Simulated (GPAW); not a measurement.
# A resonance of the Li K edge of Li2O (Fm-3m) against bond length

The cell was scaled uniformly, with the atoms at fixed fractional places, and the Li K spectrum of atom 2 (4 O at 2.00 Å (tetrahedral, site symmetry -43m) at V × 1) was computed each time (GPAW, PBE, full core hole (charged cell), 18-atom cell with 5.6 Å between holes, 4×4×4 k points, dipole transitions, Gaussian full width 0.9 eV up to 4 eV, rising linearly to 3.5 eV at 25 eV). One of the maxima over 12 eV that can be followed through the series is drawn at random; its energy counts from each run's own zero, the lowest empty level, and is refined by a parabola through three grid points.

| volume | nearest distance R (Å) | maximum (eV) |
| --- | --- | --- |
| V × 0.97 | 1.976 | 17.65 |
| V × 1 | 1.996 | 17.25 |
| V × 1.06 | 2.035 | ? |
| V × 1.09 | 2.054 | 16.41 |

Question: A scattering resonance should follow E = a + b/R². Fit this to the given rows and predict the maximum at V × 1.06.

With x = 1/R²: 0.25611, 0.25100 and 0.23703 Å⁻², mean 0.24805; the mean of E is 17.103 eV. Σ(x − x̄)(E − Ē) = 0.01248 and Σ(x − x̄)² = 0.0001951, so b = 64.0 eV Å² and a = 17.103 − 64.0 × 0.24805 = 1.24 eV. The line passes the given rows within 0.04 eV. At R = 2.035 Å, x = 0.24147 and E = 16.68 eV. The run gives 16.62 eV: the interpolation misses by +0.06 eV, against a total move of 1.24 eV over the series. The offset a shouldn't be read as the rule's energy origin: the zero itself moves with volume. Over so small a range of R any smooth trend fits this form. The holes are only 5.6 Å apart, so the shape is probably not converged with cell size; no larger cell was run here. The mesh is coarse (0.34 Å⁻¹ between points), so small maxima may be mesh ripples.

Wall times in the study that this comes from, which may hold more runs than are used here (GPAW, PBE, Li2O, cutoff 500 eV), all on 2 MPI ranks of Arm Neoverse V2, shared host:

| run | atoms | k-mesh | spectrum's k-mesh | empty bands | core hole | wall time |
| --- | --- | --- | --- | --- | --- | --- |
| SCF | 3 | 9×9×9 | – | – | – | 4.7 s |
| core-level spectrum | 18 | 3×3×3 | 4×4×4 | 90 | FCH | 2 min |
| core-level spectrum | 18 | 3×3×3 | 4×4×4 | 88 | FCH | 1.9 min |
| core-level spectrum | 18 | 3×3×3 | 4×4×4 | 96 | FCH | 3.4 min |
| core-level spectrum | 18 | 3×3×3 | 4×4×4 | 98 | FCH | 3.3 min |

[Hosts, paths, dates, database ids (printed as entryN), source tags and the programs' standing remarks are cut or masked in the printed files.]

[Lists of maxima count a maximum above −3 eV only where it reaches 4 % of the highest in the window and stands out from its surroundings by 2 % of it (1.5 % where it reaches 55 %); shoulders and weaker maxima are passed over, and of the rest the first, up to two pre-edge ones and the few strongest are named.]
